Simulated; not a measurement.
# MgCl2 (model structure) sheet: optical absorption, part 2 of 2

A sheet has no bulk dielectric constant, so the results for MgCl2 (model structure) are given per area. The structure is a model built here, which may or may not match a known phase.

DFT, PBE, plane-wave PAW, default files, scalar-relativistic, independent-particle optical response without local fields.

So far: Starting point; Relaxation.

## (3) Ground state and bands

First the ground state: is it a metal or has it a gap?

This step: DFT, PBE, plane-wave PAW, default files, scalar-relativistic, ground state.

The cell differs from the one that the last finished run ended in (c 29.505 → 17.700 Å).

Contents of input.yaml:

```yaml
crystal:
  lattice:
    - [3.8987323483, 0.0, 0.0]
    - [0.0, 3.8987323483, 0.0]
    - [0.0, 0.0, 17.7]
  atoms:
    - { symbol: Cl, position: [0.5, 0.0, 0.4238429944] }
    - { symbol: Cl, position: [0.0, 0.5, 0.5761570056] }
    - { symbol: Mg, position: [0.0, 0.0, 0.5] }
kpoints:
  mp_grid: { grid: [7, 7, 1] }
  band_path:
    path: [[0.5, 0.5, 0.0], [0.0, 0.0, 0.0], [0.0, 0.5, 0.0], [0.5, 0.5, 0.0]]
    npoints: 20
scf:
  occupations: { method: fermi_dirac, width: 0.05 }
  n_extra_bands: 7
hamiltonian:
  xc: pbe
  pseudopotentials: { kind: paw }
output:
  forces: true
  stress: true
  populations: true
  write_bands: true
  write_density: true
  write_potential: true
  elf: true
  volumetric_format: npy
```

Launch:

```sh
dft run input.yaml --threads 4 --pin off --max-ram 8192MiB --backend cpu --events-out ev --progress --plain --runs-dir out
```

Numbers of over 12 decimals in the logs are rounded to 6 here.

The log of the run:

```text
[...]
Crystal: 3 atoms, lattice volume = 269.042 Å³
Basis set: ecut = 420 eV, 5291 PW (Γ), exchange–correlation on 54×54×240 points (8 copies of the dense FFT grid, shifted against one another)
Bands: 19, of which v1, the nominal top of the filled ones, is band 12 counted from 1 (11 counted from 0)
Symmetry: 8 space group operations
[...]
k-points: 10 of 49
[...]
SCF iter   1: F=—  HF=-4088.158098 eV  |F-HF|=—  |Δ(HF+E_count)|=         —  Δρ=3.58e-4  dr2=1.78e-3  ethr=1.77e-3  ⟨swp⟩=9.4  Hψ=1271  notcnv=0  defer=1
[...]
SCF iter   7: F=-4088.160751 eV  HF=-4088.160751 eV  |F-HF|=6.96e-10  |Δ(HF+E_count)|=   2.31e-8  Δρ=7.12e-7  dr2=1.32e-9  ethr=4.17e-10  ⟨swp⟩=17.6  Hψ=1522  notcnv=0
SCF 1 converged in 7 iterations: F = -4088.160751 eV  dr2 = 1.32e-9
[...]
NSCF: frozen V_eff on 61 k-points
WARN: The output density's exchange-correlation potential varies sharply where the density is thin. Do not read a vacuum level from v_tot or v_xc, or from such a field of the output density. On a cell that repeats whose density bears no net charge and no dipole along the vacuum's axis use v_es (v_loc + v_h of the components); under efield.dipole_correction with no amplitude use v_es + v_field, which holds any externa [...]
SCF converged after 7 iterations
Free energy (F): -4088.160751 eV
[...]
Internal energy: -4088.160751 eV  (E = F + TS)
E sigma→0 (E₀):  -4088.160751 eV
Fermi energy:    -2.799970 eV
[...]
--- Forces (eV/Å), atoms counted from 1 ---
  atom   1  Cl     0.00000000     0.00000000    -0.00690135
  atom   2  Cl     0.00000000     0.00000000     0.00690135
  atom   3  Mg    -0.00000000    -0.00000000     0.00000000
  max |Σ_I F_I| component: 1.28e-16 eV/Å
--- Stress (GPa, compression-positive) ---
        0.018401       0.000000       0.000000
        0.000000       0.018401       0.000000
        0.000000       0.000000       0.011087
  P = ⅓ Tr σ = 0.0160 GPa (0.160 kbar)
--- Band table (eV; the first three rows and the last of 10) ---
  k-point 0: bands = [... 8 lower, -6.7440, -6.1841, -5.5935, -5.5935, -0.2047, 0.9781, 2.3119, 2.3644, ... 3 higher]
  k-point 1: bands = [... 8 lower, -6.7168, -6.1872, -5.7393, -5.5758, 0.1654, 1.3024, 2.4662, 2.5540, ... 3 higher]
  k-point 2: bands = [... 8 lower, -6.6539, -6.3399, -5.9044, -5.5361, 0.8815, 2.0462, 2.8633, 3.0700, ... 3 higher]
  k-point 9: bands = [... 8 lower, -6.7975, -6.4430, -6.4178, -5.9565, 1.6431, 1.6910, 2.8553, 4.0741, ... 3 higher]
--- Löwdin populations: 3 sites ---
  site symbol       q [e]
     0     Cl      7.6916
     1     Cl      7.6916
     2     Mg      8.4770
  spilling = 0.005825 (of n_electrons = 24.000000)
```

It took 2.9 s on 4 threads of Intel Xeon 6975P-C (Granite Rapids), shared host; peak memory 0.58 GiB; 10 s of CPU time.

Read-outs, printed or worked out from the files:

- free energy: -4088.1608 eV
- Fermi energy: -2.800 eV
- gap by band count: 5.299 eV
- electrons: 24
- symmetry operations: 8
- gap on the k-mesh: 5.299 eV
- gap on the path: 5.295 eV
- least direct gap on the path: 5.389 eV

There is a gap, 5.29 eV on the path, so no carriers' term is needed. The cell is left with forces up to 0.01 eV/Å after its relaxation.

The electronic bands at the labelled points (eV, zero at the Fermi level; v1 is the highest filled band, c1 the lowest empty one):

| point | v4 | v3 | v2 | v1 | c1 | c2 | c3 | c4 |
| --- | --- | --- | --- | --- | --- | --- | --- | --- |
| M | -3.99 | -3.64 | -3.64 | -3.20 | 4.34 | 4.34 | 5.63 | 6.86 |
| halfway | -4.08 | -3.50 | -3.33 | -2.91 | 4.37 | 5.33 | 5.81 | 5.97 |
| Γ | -3.94 | -3.38 | -2.79 | -2.79 | 2.60 | 3.78 | 5.11 | 5.16 |
| halfway | -3.87 | -3.50 | -3.07 | -2.75 | 3.50 | 4.65 | 5.55 | 5.72 |
| X | -3.79 | -3.56 | -3.23 | -2.70 | 4.25 | 5.61 | 6.24 | 6.57 |
| halfway | -4.17 | -3.58 | -3.42 | -3.01 | 4.97 | 5.09 | 5.47 | 6.66 |
| M | -3.99 | -3.64 | -3.64 | -3.20 | 4.34 | 4.34 | 5.63 | 6.86 |

Electrostatic potential energy in the ca plane at fractional y = 0.000, with atoms of Cl and Mg within 0.2 Å of it. With pseudopotentials it is smooth inside the atoms' cores, unlike the true potential.

Ten even steps from '0' (-42 eV) to '9' (3 eV), each cell a mean:
```
99999999999999999998400268999999999999999999
99999999999999999988754689999999999999999999
99999999999999999744788889999999999999999999
99999999999999998200389999999999999999999999
99999999999999997100289999999999999999999999
99999999999999998411588899999999999999999999
99999999999999999877777789999999999999999999
99999999999999999998621478999999999999999999
99999999999999999997400168999999999999999999
```
Atoms in or near the plane, at fractional coordinates: Cl at (0.42, 0.50), Mg at (0.50, 0.00).

Valence density in the ca plane at fractional y = 0.000, with atoms of Cl and Mg within 0.2 Å of it. It is the smooth field of the valence electrons, not physical close to the nuclei.

Ten steps, logarithmic in the rise over the least value, from '0' (0 e/Å³) to '9' (21 e/Å³), each cell a mean:
```
00000000000000000000378510000000000000000000
00000000000000000112123100000000000000000000
00000000000000001333310000000000000000000000
00000000000000002444421000000000000000000000
00000000000000012433421000000000000000000000
00000000000000002344320000000000000000000000
00000000000000001223211000000000000000000000
00000000000000000011256300000000000000000000
00000000000000000000399610000000000000000000
```
Atoms in or near the plane, at fractional coordinates: Cl at (0.42, 0.50), Mg at (0.50, 0.00).

## (4) Spectrum

The spectrum is a sum over vertical transitions between filled and empty bands at the fixed density, so many empty bands are needed.

This step: DFT, PBE, plane-wave PAW, default files, scalar-relativistic, independent-particle optical response without local fields.

input.yaml, the sections that differ from step 3:

```yaml
kpoints:
  mp_grid: { grid: [7, 7, 1] }
scf:
  occupations: { method: fixed }
output:
  optics:
    e_range: [0, 10]
    de: 0.05
    sigma: 0.15
    nscf_kmesh: { grid: [12, 12, 1] }
    bands: { spectra_wanted_up_to: 10 }
# crystal, hamiltonian: as in step 3
```

The log of the run:

```text
[...]
Crystal: 3 atoms, lattice volume = 269.042 Å³
Basis set: ecut = 420 eV, 5291 PW (Γ)
Bands: 16, of which v1, the nominal top of the filled ones, is band 12 counted from 1 (11 counted from 0)
Symmetry: 8 space group operations
[...]
k-points: 10 of 49
[...]
SCF iter   1: F=—  HF=-4088.159068 eV  |F-HF|=—  |Δ(HF+E_count)|=         —  Δρ=3.46e-4  dr2=1.63e-3  ethr=1.77e-3  ⟨swp⟩=5.7  Hψ=833  notcnv=0  defer=19
[...]
SCF iter   9: F=-4088.160739 eV  HF=-4088.160739 eV  |F-HF|=5.46e-12  |Δ(HF+E_count)|=  2.73e-11  Δρ=3.79e-8  dr2=7.47e-12  ethr=1.00e-12  ⟨swp⟩=9.2  Hψ=934  notcnv=0
SCF 1 converged in 9 iterations: F = -4088.160739 eV  dr2 = 7.47e-12
[...]
output.optics: what the bands over the 31 summed would add to eps1, eps2 and the energy-loss function is held between a lower and an upper bound (10 Lanczos steps). eps1, eps2 and their loss function (loss_summed_bands) are given on every row as the summed bands alone make them. Along an axis, on a row where the two bounds hold the loss function to about 1 % of the greater of itself and 0.5 % of |1/eps|, its cell (loss_completed) is given, with the completed eps1 and eps2 that it is formed of (a cell that is left empty reads nan in the table and null in the record). The two bounds hold it so along every axis on all 201 rows up to 10.000 eV. [rest of the remark cut]
SCF converged after 9 iterations
Free energy (F): -4088.160739 eV
[...]
Internal energy: -4088.160739 eV  (E = F + TS)
E sigma→0 (E₀):  -4088.160739 eV
Fermi energy:    -5.504158 eV
[...]
--- Band table (eV; the first three rows and the last of 10) ---
  k-point 0: bands = [... 8 lower, -6.7440, -6.1841, -5.5935, -5.5935, -0.2047, 0.9781, 2.3129, 2.3581]
  k-point 1: bands = [... 8 lower, -6.7168, -6.1873, -5.7393, -5.5758, 0.1654, 1.3024, 2.4671, 2.5481]
  k-point 2: bands = [... 8 lower, -6.6540, -6.3399, -5.9044, -5.5361, 0.8815, 2.0463, 2.8639, 3.0663]
  k-point 9: bands = [... 8 lower, -6.7975, -6.4431, -6.4178, -5.9566, 1.6431, 1.6910, 2.8553, 4.0740]
```

The job ended after 9 s (4 threads; peak memory 0.82 GiB; 33 s of CPU time).

Read-outs, printed or worked out from the files:

- static polarisability along x: 0.7769 Å
- onset (0.5 % absorbance, or the direct gap if higher): 5.389 eV
- strongest absorbance peak: 9.208 eV
- peak absorbance: 11.23 %
- least direct gap on the mesh: 5.389 eV
- bands summed: 31
- spectra valid up to: 13.97 eV
- program's estimate of the k-sum error in Im epsilon: 1 %
- electrons in the f-sum: 10.46

The absorbance of the free sheet, E ∥ x or y by photon energy; read off at these points:

| photon energy (eV) | absorbance of the free sheet, E ∥ x or y (%) |
| --- | --- |
| 5.000 | 1.4e-4 |
| 5.250 | 0.107 |
| 5.500 | 0.869 |
| 5.750 | 0.927 |
| 6.000 | 0.880 |
| 6.250 | 0.899 |
| 6.500 | 1.41 |
| 6.750 | 2.35 |
| 7.000 | 2.56 |
| 7.250 | 3.06 |
| 7.500 | 4.83 |
| 7.750 | 8.02 |
| 8.000 | 9.29 |
| 8.050 | 9.37 |
| 8.250 | 8.92 |
| 8.500 | 7.23 |
| 8.750 | 7.14 |
| 9.000 | 8.86 |
| 9.200 | 11.2 |
| 9.250 | 11.0 |
| 9.500 | 6.50 |
| 9.750 | 6.98 |
| 10.000 | 9.14 |

The Im polarisability per area, E ∥ x or y has structure finer than the step of the table below, so its rows give means over 0.5 eV, whole bins alone (the curve runs from 0 to 10 eV). Peaks (eV: height): 8.05: 2.02, 9.20: 2.17.

The Im polarisability per area, E ∥ x or y by photon energy; means over each step:

| photon energy (eV) | Im polarisability per area, E ∥ x or y (Å) |
| --- | --- |
| 4.5 | 0 |
| 5.0 | 0.00345 |
| 5.5 | 0.203 |
| 6.0 | 0.236 |
| 6.5 | 0.369 |
| 7.0 | 0.601 |
| 7.5 | 1.14 |
| 8.0 | 1.94 |
| 8.5 | 1.52 |
| 9.0 | 1.75 |
| 9.5 | 1.37 |

Table of Re polarisability per area, E ∥ x or y by photon energy:

| photon energy (eV) | Re polarisability per area, E ∥ x or y (Å) |
| --- | --- |
| 0.0 | 0.777 |
| 0.5 | 0.779 |
| 1.0 | 0.786 |
| 1.5 | 0.797 |
| 2.0 | 0.814 |
| 2.5 | 0.837 |
| 3.0 | 0.867 |
| 3.5 | 0.908 |
| 4.0 | 0.962 |
| 4.5 | 1.04 |
| 5.0 | 1.17 |
| 5.5 | 1.35 |
| 6.0 | 1.32 |
| 6.5 | 1.64 |
| 7.0 | 1.64 |
| 7.5 | 2.12 |
| 8.0 | 1.30 |
| 8.5 | 0.628 |
| 9.0 | 1.02 |
| 9.5 | 0.174 |
| 10.0 | 0.765 |

## (5) Static response with local fields

Perturbation theory gives the static response with local fields and the functional's kernel, and it needs no empty bands.

This step: DFT, PBE, plane-wave PAW, default files, scalar-relativistic, static field response by perturbation theory with local fields.

input.yaml, the sections that differ from step 4:

```yaml
crystal:
  lattice:
    - [3.8987323483, 0.0, 0.0]
    - [0.0, 3.8987323483, 0.0]
    - [0.0, 0.0, 17.7]
  atoms:
    - { symbol: Cl, position: [0.5, 0.0, 0.4238429944] }
    - { symbol: Cl, position: [0.0, 0.5, 0.5761570056] }
    - { symbol: Mg, position: [0.0, 0.0, 0.5] }
  periodic: [true, true, false]
dielectric: {}
# kpoints, scf, hamiltonian: as in step 4
# output: removed
```

The log of the run:

```text
[...]
Warning: crystal.symmetry: narrowed to the stabiliser of the run's FFT grids — unitary ops 8 → 4. A dielectric: run reduces its k-points by its symmetry operations and, unless it solves one direction alone, fills in the field directions that it does not solve by them, which is exact only for operations that map its FFT grids onto themselves: under any other, a row that it fills in would bear another direction's share of the grids' error, or an atom's Born charges a like atom's. Excluded: 4 operations. The run can therefore solve more perturbations, solve them on more k-points, or both, and cost more. [rest of the remark cut]
[...]
Crystal: 3 atoms, lattice volume = 443.720 Å³
Basis set: ecut = 420 eV, 8745 PW (Γ), exchange–correlation on 54×54×400 points (8 copies of the dense FFT grid, shifted against one another)
Bands: 16, of which v1, the nominal top of the filled ones, is band 12 counted from 1 (11 counted from 0)
Symmetry: 8 space group operations
k-points: 25 of 49 (irreducible under 1 space group operation, time reversal used)
[...]
SCF iter   1: F=—  HF=-4088.158821 eV  |F-HF|=—  |Δ(HF+E_count)|=         —  Δρ=2.75e-4  dr2=1.63e-3  ethr=1.77e-3  ⟨swp⟩=6.9  Hψ=2350  notcnv=0  defer=44
[...]
SCF iter   9: F=-4088.160750 eV  HF=-4088.160750 eV  |F-HF|=4.55e-13  |Δ(HF+E_count)|=  3.14e-11  Δρ=4.66e-8  dr2=9.00e-12  ethr=1.00e-12  ⟨swp⟩=2.0  Hψ=818  notcnv=0
SCF 1 converged in 9 iterations: F = -4088.160750 eV  dr2 = 9.00e-12
[...]
DFPT response loops at Γ: preconditioner auto → none (the input reference at scf.mixing.eps_inf says where Resta's filter doesn't serve); β = 0.50; Broyden in place of MSR1
SCF converged after 9 iterations
Free energy (F): -4088.160750 eV
[...]
Internal energy: -4088.160750 eV  (E = F + TS)
E sigma→0 (E₀):  -4088.160750 eV
Fermi energy:    -8.051685 eV
[...]
--- Band table (eV; the first three rows and the last of 25) ---
  k-point 0: bands = [... 8 lower, -9.2915, -8.7316, -8.1410, -8.1410, -2.7521, -1.5697 (-1.5697°), -0.2988, -0.1087]
  k-point 1: bands = [... 8 lower, -9.2643, -8.7348, -8.2868, -8.1234, -2.3820, -1.2455 (-1.2455°), -0.1347, 0.0779]
  k-point 2: bands = [... 8 lower, -9.2015, -8.8874, -8.4519, -8.0836, -1.6659, -0.5018 (-0.5018°), 0.2956, 0.5685]
  k-point 24: bands = [... 8 lower, -9.3721, -8.9235, -8.6101, -8.1882, -0.7323, 0.1640 (0.1640°), 0.3970, 1.0691]
  ° read free of the cell's end (the report's vacuum.weakly_bound_levels)
--- Dielectric response (ions clamped): 3 representative field directions + reference, on 25 of 49 k-points (Σ response iterations 24) ---
  ε∞ (high-frequency dielectric tensor):
        1.279450    -0.000000     0.000000
       -0.000000     1.279450    -0.000000
        0.000000    -0.000000     1.113720
  α∞ (the layer's polarisability for a field applied outside it; Å, Gaussian; ε∞ is over the cell's 29.192 Å):
        0.649168    -0.000000     0.000000
       -0.000000     0.649168    -0.000000
        0.000000    -0.000000     0.264173
  Born effective charges Z* (e; rows j = field, columns β = displacement):
    site 0:
        -1.38151   -0.00000   -0.00000
         0.00000   -0.63104    0.00000
        -0.00000   -0.00000   -0.31545
    site 1:
        -0.63104   -0.00000   -0.00000
         0.00000   -1.38151    0.00000
        -0.00000   -0.00000   -0.31545
    site 2:
         2.01255    0.00000    0.00000
        -0.00000    2.01255   -0.00000
         0.00000    0.00000    0.63090
  Z* charge neutrality: 5.702e-6 e pre-enforcement
  k-mesh period / interband length: 27.3 Å / 1.20 Å = 22.81 at k = (0.0000, 0.0000, 0.0000), direct gap 5.389 eV — 14 or more, which is no proof of convergence; an axis of the mesh has one division: compare the results on two meshes, or along an axis of vacuum in a longer cell
```

Run time: 17 s. Hardware: 4 threads; peak memory 1.1 GiB.

Numbers from this step:

| Quantity | Value |
| --- | --- |
| static polarisability along x | 0.6492 Å |

Polarisability per area with local fields (Å):

```
0.6492 0.0000 0.0000
0.0000 0.6492 0.0000
0.0000 0.0000 0.2642
```

Diagonal elements. Born, by row:

| atom | Z*xx (e) | Z*yy (e) | Z*zz (e) |
| --- | --- | --- | --- |
| Cl1 | -1.382 | -0.631 | -0.315 |
| Cl2 | -0.631 | -1.382 | -0.315 |
| Mg3 | 2.013 | 2.013 | 0.631 |

The principal values of the polarisability per area with local fields are 0.2642, 0.6492 and 0.6492 Å.

## (6) What came out

- gap on the path: 5.29 eV
- least direct gap on the path: 5.39 eV
- static polarisability along x: 0.777 Å
- onset (0.5 % absorbance, or the direct gap if higher): 5.39 eV
- strongest absorbance peak: 9.21 eV
- peak absorbance: 11.2 %
- static polarisability along x (static response with local fields): 0.649 Å

In words: At this level (PBE, independent particles) the MgCl2 sheet has a static in-plane polarisability of 0.78 Å (0.65 Å with local fields) and absorbs 0.0 % of green light at normal incidence. The gap is indirect (5.29 eV), so absorption without phonons can begin only at the direct gap of 5.39 eV. In the base run the highest peak of the absorbance is 11.2 % of normally incident light, at 9.21 eV (E ∥ x, up to 10 eV). With local fields and the functional's kernel the static response is 0.649 against 0.777 for independent particles (-16 %). In the base spectrum excitons and phonon-assisted transitions are missing, and so are local fields; PBE gaps are as a rule too small, which pulls the onset down and the polarisability up. In the base run ε includes the program's bounded estimate of what the bands above those summed add. In the base run the cell is 17.7 Å high, and the in-plane polarisability is (ε − 1) times that height over 4π; a run in another cell uses its own height.

[Logs are printed without paths, hosts, clocks, repeated set-up lines and the standing remarks that a program may print on its own settings, such as how far it seeks lower states.]

[Hosts, paths, dates, database ids (printed as entryN), source tags and the programs' standing remarks are cut or masked in the printed files.]
